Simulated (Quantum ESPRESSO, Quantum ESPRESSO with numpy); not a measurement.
# What limits the mobility in MgS (Niningerite)

Wanted: Fröhlich constants, polaron energies and a first estimate of mobilities in MgS (Niningerite).

Method: DFT PBEsol, scalar-relativistic, plane waves, PseudoDojo norm-conserving pseudopotentials, in Quantum ESPRESSO 7.5.

Most raw output is cut from this account.

**1. The structure**

Symmetry: Fm-3m, No. 225, cubic system. The conventional cell has a = 5.203 Å, b = 5.203 Å, c = 5.203 Å, α = 90.00°, β = 90.00°, γ = 90.00°. Nearest to Mg lie 6 S at 2.60 Å. Nearest to S lie 6 Mg at 2.60 Å. Farther neighbours and most contacts between anions are not listed.

**2. Ground state**

The self-consistent density of the unstrained cell, on which its band runs build.

Input file scf.in:

```
 &control
    calculation='scf',
    prefix='x',
    outdir='./tmp',
    pseudo_dir='./pseudo',
    tprnfor=.true.,
    tstress=.true.,
 /
 &system
    ibrav=0,
    nat=2,
    ntyp=2,
    ecutwfc=84.0,
    occupations='fixed',
    nbnd=10,
 /
 &electrons
    conv_thr=1.0d-12,
    mixing_beta=0.7,
    electron_maxstep=100,
 /
ATOMIC_SPECIES
 Mg     24.3050  Mg.upf
 S      32.0600  S.upf
CELL_PARAMETERS angstrom
     0.000000000    2.601650000    2.601650000
     2.601650000    0.000000000    2.601650000
     2.601650000    2.601650000    0.000000000
ATOMIC_POSITIONS crystal
 Mg     0.000000000   0.000000000   0.000000000
 S      0.500000000   0.500000000   0.500000000
K_POINTS automatic
 8 8 8 0 0 0
```

Run with:

```
> OMP_NUM_THREADS=1 mpirun -n 4 pw.x -nk 4 -in scf.in > scf.out
```

Run time: 7 s. Hardware: 4 MPI ranks of Arm Neoverse V1, shared host; peak memory 0.08 GiB.

Numbers from this step:

| Property | Result |
| --- | --- |
| free energy | -1916.5332 eV |
| energy per atom | -958.2666 eV |
| volume per atom | 17.61 Å³ |
| pressure | -0.8860 GPa |
| gap on the ground-state mesh | 2.703 eV |

At this level the gap is 2.70 eV on the k-mesh of the self-consistent run, which can miss the band edges.

**3. Curvature at the band edges**

The curvature is taken from levels at small steps around each extremum, in 13 directions and at two step lengths.

Input file bands.in:

```
 &control
  verbosity = 'high'
    calculation='bands',
    prefix='x',
    outdir='./tmp',
    pseudo_dir='./pseudo',
 /
 &system
  nbnd = 16
    ibrav=0,
    nat=2,
    ntyp=2,
    ecutwfc=84.0,
    occupations='fixed',
 /
 &electrons
  diago_full_acc = .true.
  diago_thr_init = 1.0d-9
    conv_thr=1.0d-12,
    mixing_beta=0.7,
    electron_maxstep=100,
 /
ATOMIC_SPECIES
 Mg     24.3050  Mg.upf
 S      32.0600  S.upf
CELL_PARAMETERS angstrom
     0.000000000    2.601650000    2.601650000
     2.601650000    0.000000000    2.601650000
     2.601650000    2.601650000    0.000000000
ATOMIC_POSITIONS crystal
 Mg     0.000000000   0.000000000   0.000000000
 S      0.500000000   0.500000000   0.500000000
K_POINTS crystal
 159
   0.000000000 -0.500000000 -0.500000000 1
   0.000000000 -0.483437382 -0.483437382 1
   0.016562618 -0.500000000 -0.483437382 1
   0.016562618 -0.483437382 -0.500000000 1
   0.011711540 -0.488288460 -0.476576921 1
  -0.011711540 -0.488288460 -0.500000000 1
   0.011711540 -0.476576921 -0.488288460 1
  -0.011711540 -0.500000000 -0.488288460 1
      [... 151 more points cut here ...]
```

Run with:

```
> OMP_NUM_THREADS=1 mpirun -n 4 pw.x -nk 4 -in bands.in > bands.out
```

It took 24 s on 4 MPI ranks; peak memory 0.09 GiB; 98 s of CPU time.

This step gave:

```yaml
gap: 2.703 eV
least_direct_gap_at_the_extrema: 3.590 eV
```

Principal masses from central differences at 0.008 and 0.03 1/Å; none where several bands meet, where no mass tensor could be fitted or where the gap at the point is too small for a parabola; 0.04 and 0.08 1/Å away from Γ, extrapolated to zero step, since the plane-wave count jumps with k. Band extrema:

```tsv
band	point	k1	k2	k3	valleys in the zone	degeneracy	E - E_VBM (eV)	direct gap there (eV)	m1 (m_e)	m2 (m_e)	m3 (m_e)	DOS mass of one valley (m_e)	conductivity mass (m_e)	non-parabolicity (1/eV)
conduction	X	0	-0.5	-0.5	3	1	2.703	4.405	0.289	0.289	0.527	0.353	0.34	-
conduction	Γ	0	0	0	1	1	3.59	3.59	0.214	0.214	0.214	0.214	0.214	-
valence	Γ	0	0	0	1	3	0	3.59	-	-	-	-	-	-
```

The refined gap is 2.703 eV, within a few meV of the value on the ground-state mesh. The valence top is threefold here, which spin–orbit coupling would split.

**4. Deformation potentials**

Levels of different cells share no zero. Differences between bands need none; single edges are taken against the potential at the nuclei and a deep semicore band.

This step: DFT PBEsol, scalar-relativistic, plane waves, PseudoDojo norm-conserving pseudopotentials (Quantum ESPRESSO with numpy post-processing).

This step gave:

- bulk modulus: 74.8 GPa
- conduction volume potential: 0.076 eV, from the deepest semicore band
- valence volume potential: 2.093 eV, from the deepest semicore band
- C11: 144.6 GPa
- C12: 39.7 GPa
- C44: 53.6 GPa
- shear deformation potential b: 1.461 eV (Bir-Pikus, valence band at Γ)
- shear deformation potential d: -5.276 eV (Bir-Pikus, valence band at Γ)
- Ξu of the X valleys: 5.215 eV, Herring-Vogt Xi_u of that conduction valley
- effective acoustic potentials: 3.51, 6.95 eV, electrons and holes, as the scattering model takes them: the volume part, with a shear part where a uniaxial potential or b and d were obtained; below cubic symmetry the r.m.s. over the strain directions that were run, each counted once
- volume deformation potential of the gap: -2.017 eV, dE_gap/dlnV
- pressure coefficient of the gap: 27 meV/GPa

Central differences at +-0.01; hydro per unit volume strain; trig: xy = yz = xz; mean over a degenerate set; potential at the nuclei: smooth potential under a Gaussian of 0.2 Å, mean over atoms; neither reference gives absolute potentials. Deformation, by row:

```tsv
strain	band	point	kx (Å⁻¹)	ky (Å⁻¹)	kz (Å⁻¹)	dE/d(strain), from the electrostatic potential at the nuclei (eV)	the same from the deepest semicore band (eV)	lowest branch less the mean (eV)	highest branch less the mean (eV)
hydro	conduction	X	-1.208	0	0	-1.135	0.076	-	-
hydro	valence	Γ	0	0	0	0.883	2.093	0	0
zz	conduction	X	-1.208	0	0	-2.873	-1.664	-	-
zz	conduction	X	0	0	-1.208	2.343	3.552	-	-
zz	valence	Γ	0	0	0	0.886	2.095	-1.461	2.921
trig	conduction	X	-1.208	0	0	0.029	0.03	-	-
trig	valence	Γ	0	0	0	0.01	0.012	-18.28	9.138
```

One per cent more volume, by uniform scaling, moves the gap of 2.70 eV by -20 meV.

**5. Linear response at Γ**

Polar scattering is set by the two dielectric constants and the longitudinal optical modes, which linear response at the zone centre gives.

This step: DFT PBEsol, scalar-relativistic, plane waves, PseudoDojo norm-conserving pseudopotentials (Quantum ESPRESSO 7.5).

Input file ph.in:

```
phonons
 &inputph
    prefix='x',
    outdir='./tmp',
    fildyn='g.dyn',
    tr2_ph=1.0d-16,
    epsil=.true.,
 /
0.000000000 0.000000000 0.000000000
```

scf.in is that of step 2.

Run with:

```
> OMP_NUM_THREADS=1 mpirun -n 4 ph.x -nk 4 -in ph.in > ph.out
```

Run time: 1.8 min. Hardware: 4 MPI ranks; peak memory 0.33 GiB.

Numbers from this step:

| Item | Value |
| --- | --- |
| Γ frequencies | 11.89, 11.89, 11.89, 234.8, 234.8, 234.8 cm⁻¹ (negative: imaginary), no sum rule, no LO-TO term |
| Γ symmetry | T_1u G_15 G_4- I, T_1u G_15 G_4- I, T_1u G_15 G_4- I, T_1u G_15 G_4- I, T_1u G_15 G_4- I, T_1u G_15 G_4- I |

ε∞:

```
5.59 0.00 0.00
0.00 5.59 0.00
0.00 0.00 5.59
```

Born charge (rows field, columns displacement), before the sum rule (e), principal values of the symmetric part by kind of site:

```tsv
atom	atoms with these values	low	middle	high	mean
Mg1	1	2.33	2.33	2.33	2.33
S2	1	-2.34	-2.34	-2.34	-2.34
```

In full for S2:

```
-2.34  0.00  0.00
 0.00 -2.34  0.00
 0.00  0.00 -2.34
```

Normalised displacements of the dynamical-matrix file; no sum rule. The modes at Γ (shares of kinetic energy by element, %):

```tsv
mode	frequency (cm⁻¹)	symmetry	Mg %	S %
1	11.9	T_1u G_15 G_4- I	43	57
2	11.9	T_1u G_15 G_4- I	43	57
3	11.9	T_1u G_15 G_4- I	43	57
4	234.8	T_1u G_15 G_4- I	57	43
5	234.8	T_1u G_15 G_4- I	57	43
6	234.8	T_1u G_15 G_4- I	57	43
```

Displacements in mode 6 (234.8 cm⁻¹), the largest set to 1:
```
Mg1  0.16  0.23  1.00
S2  -0.12 -0.17 -0.75
```

The three lowest modes stand at up to 12 cm⁻¹ in size, where pure translations would give zero.

**6. Modes, infrared intensities and the static constant**

The dynamical matrix is diagonalised with the sum rule, and the modes' dipoles give the ionic part of the static constant.

Input file dynmat.in:

```
 &input
    fildyn='g.dyn',
    asr='simple',
    fileig='dynmat.eig',
    lperm=.true.,
 /
```

Run with:

```
> dynmat.x -in dynmat.in > dynmat.out
```

The job ended after 0.45 s (1 thread; peak memory 0.33 GiB).

This step gave:

```
frequencies : 0, 0, 0, 234.4, 234.4, 234.4 cm⁻¹
```

Unit eigenvectors of the mass-weighted matrix after the sum rule; no LO-TO term. Modes at Γ, with each element's share of the kinetic energy:

```tsv
mode	frequency (cm⁻¹)	symmetry	Mg %	S %
1	0.0	T_1u G_15 G_4- I	43	57
2	0.0	T_1u G_15 G_4- I	43	57
3	0.0	T_1u G_15 G_4- I	43	57
4	234.4	T_1u G_15 G_4- I	57	43
5	234.4	T_1u G_15 G_4- I	57	43
6	234.4	T_1u G_15 G_4- I	57	43
```

Each mode apart, no LO-TO term. Infrared lines, with heights relative to the strongest:

```tsv
position (cm⁻¹)	lines merged	label	IR intensity, relative
234	3	T_1u G_15 G_4- I	100
```

ε₀ (ions relaxed, fixed cell):

```
15.61  0.00  0.00
 0.00 15.61  0.00
 0.00  0.00 15.61
```

The highest mode in this list at Γ, 234.4 cm⁻¹, has its largest share on Mg (57 % of the kinetic energy). The strongest infrared line lies at 234 cm⁻¹ (T_1u G_15 G_4- I).

**7. Zone-centre modes with the field of longitudinal waves**

Input file dynmat.in:

```
 &input
    fildyn='g.dyn',
    asr='simple',
    fileig='dynmat.eig',
    q(1)=1.0,
    q(2)=0.0,
    q(3)=0.0,
 /
```

Run with:

```
> dynmat.x -in dynmat.in > dynmat.out
```

Wall time 0.45 s (1 thread); peak memory 0.33 GiB.

This step gave:

* frequencies: 0, 0, 0, 234.4, 234.4, 391.7 cm⁻¹

**8. Models fed with these numbers**

The masses and dielectric data now enter closed formulas: Feynman's polaron for polar coupling, and, with the potentials and the stiffness, relaxation times for acoustic, polar and impurity scattering.

This step: DFT PBEsol, scalar-relativistic, plane waves, PseudoDojo norm-conserving pseudopotentials (Quantum ESPRESSO with numpy post-processing).

Numbers from this step:

| Item | Value |
| --- | --- |
| electron hydrogenic level | 19 meV, effective-mass donor or acceptor, conductivity mass and static constant |
| electron bohr radius | 24.3 Å |
| hole hydrogenic level | 52.1 meV, effective-mass donor or acceptor, conductivity mass and static constant |
| hole bohr radius | 8.86 Å |
| Fröhlich estimate of the gap shift | -181.5 meV, zero-point, weak-coupling estimate |
| Wannier exciton binding | 109, 13.9 meV, with eps_inf and with eps_static |

Parabolic valleys; elastic rates added, polar scattering with in-scattering (Rode's ladder). Electrons at 300 K, model:

```tsv
n = N_ionised (cm^-3)	mobility (cm²/Vs)	|S| (uV/K)	conductivity (S/cm)	power factor (uW/cm K²)
1.00e15	157	998	0.0251	0.025
1.00e16	156	800	0.249	0.16
1.00e17	149	604	2.39	0.872
1.00e18	128	413	20.4	3.49
1.00e19	97.9	229	157	8.24
1.00e20	83.7	91	1340	11
```

Parabolic valleys; elastic rates added, polar scattering with in-scattering (Rode's ladder). Holes at 300 K, model:

```tsv
n = N_ionised (cm^-3)	mobility (cm²/Vs)	|S| (uV/K)	conductivity (S/cm)	power factor (uW/cm K²)
1.00e15	19	1211	0.00304	0.00446
1.00e16	18.9	1012	0.0304	0.0311
1.00e17	18.8	815	0.3	0.199
1.00e18	17.8	619	2.86	1.1
1.00e19	15.3	429	24.6	4.51
1.00e20	13	239	208	11.9
```

Isotropic Froehlich model, one effective LO mode; binding, v, w, mass and radius near 0 K, while the mobility takes v and w at 300 K. Polarons, by row:

```tsv
carrier	Froehlich alpha	alpha hw (meV)	Feynman binding energy (meV)	v	w	model mass v²/w² (band masses)	radius (Å)	Hellwarth mobility at 300 K (cm²/Vs)
electron	1.14	55.5	56.5	3.08	2.8	1.21	35.3	81.5
hole	2.59	126	131	3.3	2.57	1.64	10	9.26
```

300 K, model. Table of mobility by carriers; values in cm²/Vs:

```tsv
carriers (cm^-3)	electron, mobility	hole, mobility
1.0e15	157	19
1.0e16	156	18.9
1.0e17	149	18.8
1.0e18	128	17.8
1.0e19	97.9	15.3
1.0e20	83.7	13
```

Models at n = N_ionised = 1e16 cm^-3; no intervalley or optical deformation scattering. The electron mobility by temperature; values in cm²/Vs:

```tsv
temperature (K)	Hellwarth polaron	acoustic	polar optical	impurity	total
100	1610	52500	10100	24700	5290
150	343	28600	1420	39600	1230
200	165	18600	493	56000	464
300	81.5	10100	160	92200	156
400	57.6	6560	90.5	1.3e5	88.8
500	46.5	4690	65.2	1.8e5	64.1
700	35.9	2830	45.9	2.7e5	45
```

Models at n = N_ionised = 1e16 cm^-3; no intervalley or optical deformation scattering. Hole mobility against temperature; values in cm²/Vs:

```tsv
temperature (K)	Hellwarth polaron	acoustic	polar optical	impurity	total
100	182	418	1620	15800	294
150	38.5	228	228	26100	105
200	18.5	148	79.3	37600	48.7
300	9.26	80.5	25.7	63100	18.9
400	6.69	52.3	14.5	91600	11.2
500	5.53	37.4	10.5	1.2e5	8.07
700	4.44	22.6	7.37	1.9e5	5.4
```

Formulas: α = (e²/4πε₀ħ)(1/ε∞ − 1/ε₀)√(m/2ħω) with the density-of-states mass of one valley; Feynman's variational v and w at temperature (Ōsaka), with Hellwarth's mobility on the conductivity mass; acoustic rate ∝ D² kT g(E)/C; Brooks–Herring impurities; elastic rates added at each energy, and the polar term solved with its in-scattering on Rode's ladder of energies E ± ħω; hydrogenic level 13.6 eV · m/ε₀² on the conductivity mass.

The models took:

| Item | Value |
| --- | --- |
| masses from | DFT PBEsol, scalar-relativistic, plane waves, PseudoDojo norm-conserving pseudopotentials  |
| coupling from | DFT PBEsol, scalar-relativistic, plane waves, PseudoDojo norm-conserving pseudopotentials  |
| ε∞ | 5.589  |
| ε static | 15.61  |
| LO energy | 48.56 meV, effective (Hellwarth-Biaggio B) |
| longitudinal modulus | 145.5 GPa |
| potential reference | deepest semicore band  |
| electron DOS mass | 0.353 m_e, one valley and band |
| electron conductivity mass | 0.34 m_e |
| electron valleys or bands | 3  |
| electron deformation potential | 3.51 eV (0.5 at least) |
| hole DOS mass | 1.82 m_e, one valley and band |
| hole conductivity mass | 0.932 m_e |
| hole valleys or bands | 3  |
| hole deformation potential | 6.95 eV (0.5 at least) |

**9. Outcome**

```json
{"electron polaron": "α = 1.14, binding 56.5 meV, Hellwarth mobility (polar modes) 81.5 cm²/Vs at 300 K", "hole polaron": "α = 2.59, binding 131 meV, Hellwarth mobility (polar modes) 9.26 cm²/Vs at 300 K", "electron mobility, model, 300 K, 1e17 cm⁻³": "149 cm²/Vs", "hole mobility, model, 300 K, 1e17 cm⁻³": "18.8 cm²/Vs", "electron hydrogenic level": "19 meV, effective-mass donor or acceptor, conductivity mass and static constant", "electron bohr radius": "24.3 Å", "hole hydrogenic level": "52.1 meV, effective-mass donor or acceptor, conductivity mass and static constant", "hole bohr radius": "8.86 Å", "Fröhlich estimate of the gap shift": "-181.5 meV, zero-point, weak-coupling estimate", "Wannier exciton binding": "109, 13.9 meV, with eps_inf and with eps_static"}
```

In words: Both carriers couple with intermediate strength, and form large polarons of raised mass. The continuum model cannot tell whether a carrier traps itself on a few atoms, as holes do in many halides and oxides. Two models stand side by side: the polaron model dresses the carrier and counts polar modes alone, while the relaxation-time model keeps the bare mass and adds acoustic and impurity scattering, so their mobilities need not agree. Hellwarth's formula also reads low where kT is well under the phonon energy, by about 3kT/2ħω. For electrons at 300 K and 1e16 cm⁻³ the polar optical scattering limits the model's mobility. For holes at 300 K and 1e16 cm⁻³ the polar optical scattering limits the model's mobility. These are closed-form models on parabolic, isotropic bands, good for trends. They leave out intervalley, optical deformation and piezoelectric scattering, so where polar coupling is weak the mobilities can be several times too high, for holes up to ten times. Semilocal functionals usually give gaps that are too small, and light masses that are too light along with them. Without spin–orbit coupling the valence top is threefold; the coupling would split off one band and change the heavy-hole masses.

[Launcher and loader lines and one remark on files are left out of these logs.]

[Logs are printed without paths, hosts, clocks, repeated set-up lines and the standing remarks that a program may print on its own settings, such as how far it seeks lower states.]

[Hosts, paths, dates, database ids (printed as entryN), source tags and the programs' standing remarks are cut or masked in the printed files.]
